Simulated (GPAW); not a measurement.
# Mg2C3: what the settings do to the optical spectrum, part 2 of 2

How far do the settings move the optical read-outs of Mg2C3?

GPAW 26.7.0; DFT, RPBE, plane-wave PAW (GPAW data sets), scalar-relativistic, RPA, optical limit.

So far, electronic dielectric constant ε∞, mean over x, y and z (by symmetry where fewer were run): step 4 (dielectric function, RPA) 6.75.

## Step 8: Bootstrap kernel with scissors of 1 eV

The bootstrap kernel takes its long-range strength from the dielectric function itself, with no typed parameter.

This step: DFT, RPBE, plane-wave PAW (GPAW data sets), scalar-relativistic, linear-response TDDFT with the bootstrap kernel, optical limit (GPAW 26.7.0).

Input file df.py:

```python
from gpaw.response.df import DielectricFunction

df = DielectricFunction('full.gpw', frequencies={'type': 'nonlinear', 'domega0': 0.03, 'omega2': 8},
                        ecut=50,
                        eta=0.2,
                        nbands=37,
                        eshift=1,
                        txt='df.txt')
for direction in ['x']:
    df.get_dielectric_function(xc='Bootstrap', direction=direction, filename=f'df_{direction}.csv')
```

Command:

```console
> OMP_NUM_THREADS=1 python df.py
```

Log:

```text
Using integrator: PointIntegrator
NonLinearFrequencyDescriptor(from 0.000 to 100.485 eV, 541 points)
Nonperiodic BCs:  [False False False]
Using integrator: PointIntegrator
NonLinearFrequencyDescriptor(from 0.000 to 100.485 eV, 541 points)
Nonperiodic BCs:  [False False False]

Calculating chi0 body with:
    Ground state adapter containing:
    Number of spins: 1
    Number of kpoints: 384
    Number of irreducible kpoints: 114
    Number of completely occupied states: 16
    Number of partially occupied states: 16

    Linear response parametrization:
    q_c: [0.0, 0.0, 0.0]
[...]
Calculating chi0 optical extensions with:
    Ground state adapter containing:
    Number of spins: 1
    Number of kpoints: 384
    Number of irreducible kpoints: 114
    Number of completely occupied states: 16
    Number of partially occupied states: 16

    Linear response parametrization:
    Number of frequency points: 541
    Planewave cutoff: 50.0
    Number of bands: 37
    Number of planewaves: 39
    Broadening (eta): 0.2
Integrating chi0 head and wings.

Symmetries of q_c:
    Direct symmetries (Uq -> q): 4
    Indirect symmetries (TUq -> q): 0
In total 4 allowed symmetries.

114 groups of equivalent kpoints. 70.3125% reduction.

Integral kind: spectral function wings
```

It took 18 s on 1 thread of Arm Neoverse V2, shared host; peak memory 0.25 GiB.

Numbers from this step:

* electronic dielectric constant ε∞ along x: 6.203

The runs together. Table of Im ε by photon energy; read off at these points:

```
photon energy (eV)  base run  bootstrap kernel with scissors of 1 eV
              0.00         0                                       0
              0.50    0.0471                                  0.0325
              1.00     0.105                                  0.0695
              1.50     0.194                                   0.117
              2.00     0.378                                   0.188
              2.50      1.09                                   0.311
              3.00      3.46                                   0.597
              3.50      5.71                                    1.83
              4.00      6.78                                    5.72
              4.38      8.24                                    8.35
              4.50      8.16                                    8.85
              5.00      7.06                                    9.38
              5.27      6.42                                    10.2
              5.50      5.94                                    9.33
              6.00      3.91                                    7.44
              6.50      3.50                                    5.87
              7.00      3.56                                    3.87
              7.50      3.77                                    3.63
              8.00      4.31                                    3.74
              8.50      3.80                                    3.95
              9.00      4.59                                    4.45
              9.28      4.62                                    4.06
              9.50      4.59                                    3.88
             10.00      4.29                                    4.61
             10.50      3.21                                    4.39
             11.00      2.63                                    3.87
             11.50      2.18                                    2.84
             12.00      1.83                                    2.36
             12.50      1.79                                    1.96
             13.00      1.48                                    1.66
             13.50      1.46                                    1.65
             14.00      1.28                                    1.37
             14.50      1.27                                    1.35
```

ε∞ along x goes from 6.29 to 6.20, at about the same cost with the bands' step included (this step alone took 18 s, against 18 s). Kernel and scissors change together here, so their effects are mixed. The two runs hold different numbers of directions, so their times don't compare closely.

## Step 9: Fewer bands

Transitions reach only as high as the empty bands summed, and the bands left out also lower the static response.

This step: DFT, RPBE, plane-wave PAW (GPAW data sets), scalar-relativistic, RPA, optical limit (GPAW 26.7.0).

Input file df.py:

```python
from gpaw.response.df import DielectricFunction

df = DielectricFunction('full.gpw', frequencies={'type': 'nonlinear', 'domega0': 0.03, 'omega2': 8},
                        ecut=50,
                        eta=0.2,
                        nbands=23,
                        txt='df.txt')
for direction in ['x']:
    df.get_dielectric_function(xc='RPA', direction=direction, filename=f'df_{direction}.csv')
```

Command:

```console
> OMP_NUM_THREADS=1 python df.py
```

Log:

```text
Using integrator: PointIntegrator
NonLinearFrequencyDescriptor(from 0.000 to 87.150 eV, 528 points)
Nonperiodic BCs:  [False False False]
Using integrator: PointIntegrator
NonLinearFrequencyDescriptor(from 0.000 to 87.150 eV, 528 points)
Nonperiodic BCs:  [False False False]

Calculating chi0 body with:
    Ground state adapter containing:
    Number of spins: 1
    Number of kpoints: 384
    Number of irreducible kpoints: 114
    Number of completely occupied states: 16
    Number of partially occupied states: 16

    Linear response parametrization:
    q_c: [0.0, 0.0, 0.0]
[...]
Calculating chi0 optical extensions with:
    Ground state adapter containing:
    Number of spins: 1
    Number of kpoints: 384
    Number of irreducible kpoints: 114
    Number of completely occupied states: 16
    Number of partially occupied states: 16

    Linear response parametrization:
    Number of frequency points: 528
    Planewave cutoff: 50.0
    Number of bands: 23
    Number of planewaves: 39
    Broadening (eta): 0.2
Integrating chi0 head and wings.

Symmetries of q_c:
    Direct symmetries (Uq -> q): 4
    Indirect symmetries (TUq -> q): 0
In total 4 allowed symmetries.

114 groups of equivalent kpoints. 70.3125% reduction.

Integral kind: spectral function wings
```

The job ended after 9.3 s (1 thread; peak memory 0.25 GiB).

Numbers from this step:

* electronic dielectric constant ε∞ along x: 6.044

The runs together. The Im ε by photon energy; read off at these points:

```
photon energy (eV)  base run  fewer bands
              0.00         0            0
              0.50    0.0471       0.0458
              1.00     0.105        0.102
              1.50     0.194        0.188
              2.00     0.378        0.367
              2.50      1.09         1.06
              3.00      3.46         3.34
              3.50      5.71         5.45
              4.00      6.78         6.48
              4.38      8.24         7.95
              4.42      8.23         7.97
              4.50      8.16         7.95
              5.00      7.06         7.07
              5.50      5.94         6.04
              6.00      3.91         4.02
              6.50      3.50         3.58
              7.00      3.56         3.61
              7.50      3.77         3.82
              8.00      4.31         4.33
              8.50      3.80         3.82
              9.00      4.59         4.63
              9.28      4.62            -
              9.50      4.59            -
             10.00      4.29            -
             10.50      3.21            -
             11.00      2.63            -
             11.50      2.18            -
             12.00      1.83            -
             12.50      1.79            -
             13.00      1.48            -
             13.50      1.46            -
             14.00      1.28            -
             14.50      1.27            -
```

ε∞ along x goes from 6.29 to 6.04, at about the same cost with the bands' step included (this step alone took 9.3 s, against 18 s). The two runs hold different numbers of directions, so their times don't compare closely.

## Step 10: The ladder

Missteps, static runs and runs along another axis are left out of this table.

Times include the step that made the bands; memory is that of the last step alone.

Times are for 1 thread of Arm Neoverse V2, shared host. The runs compared:

```
no.                                                  run  electronic dielectric constant ε∞ along x     time  memory (GiB)
  1                             dielectric function, RPA                                      6.290  3.5 min          0.25
  2                                   broadening, 0.3 eV                                      6.278  3.5 min          0.25
  3  long-range kernel, α = 0.35 with scissors of 1.5 eV                                      5.782  3.5 min          0.25
  4               bootstrap kernel with scissors of 1 eV                                      6.203  3.5 min          0.25
  5                                          fewer bands                                      6.044  3.3 min          0.25
```

## Step 11: Results

```json
{
  "electronic dielectric constant ε∞, mean over x, y and z (by symmetry where fewer were run) (RPA)": "6.75"
}
```

In words: ε∞, missteps apart, moves most in “long-range kernel, α = 0.35 with scissors of 1.5 eV, E ∥ x” (-8 %), “fewer bands, E ∥ x” (-4 %) and “bootstrap kernel with scissors of 1 eV, E ∥ x” (-1 %). It changes by under 1 % in “broadening, 0.3 eV, E ∥ x”. On the mesh the gap is 1.76 eV and the least direct gap 2.45 eV, so on this mesh the band edges lie at different points. Across the runs of step 10 the electronic dielectric constant ε∞ along x runs from 5.78 (long-range kernel, α = 0.35 with scissors of 1.5 eV) to 6.29 (dielectric function, RPA). In the base spectrum excitons and phonon-assisted transitions are missing; RPBE gaps are as a rule too small, which pulls the onset down and ε∞ up. Long-range and bootstrap kernels model the attraction of electron and hole only roughly. In the base run the sum runs over mesh points 0.24 Å⁻¹ apart with no interpolation, so peaks are partly noise of the mesh and static values carry its error.

[Machine, clock and banner lines and Python warnings are left out of the logs.]

[Logs are printed without paths, hosts, clocks, repeated set-up lines and the standing remarks that a program may print on its own settings, such as how far it seeks lower states.]

[Hosts, paths, dates, database ids (printed as entryN), source tags and the programs' standing remarks are cut or masked in the printed files.]
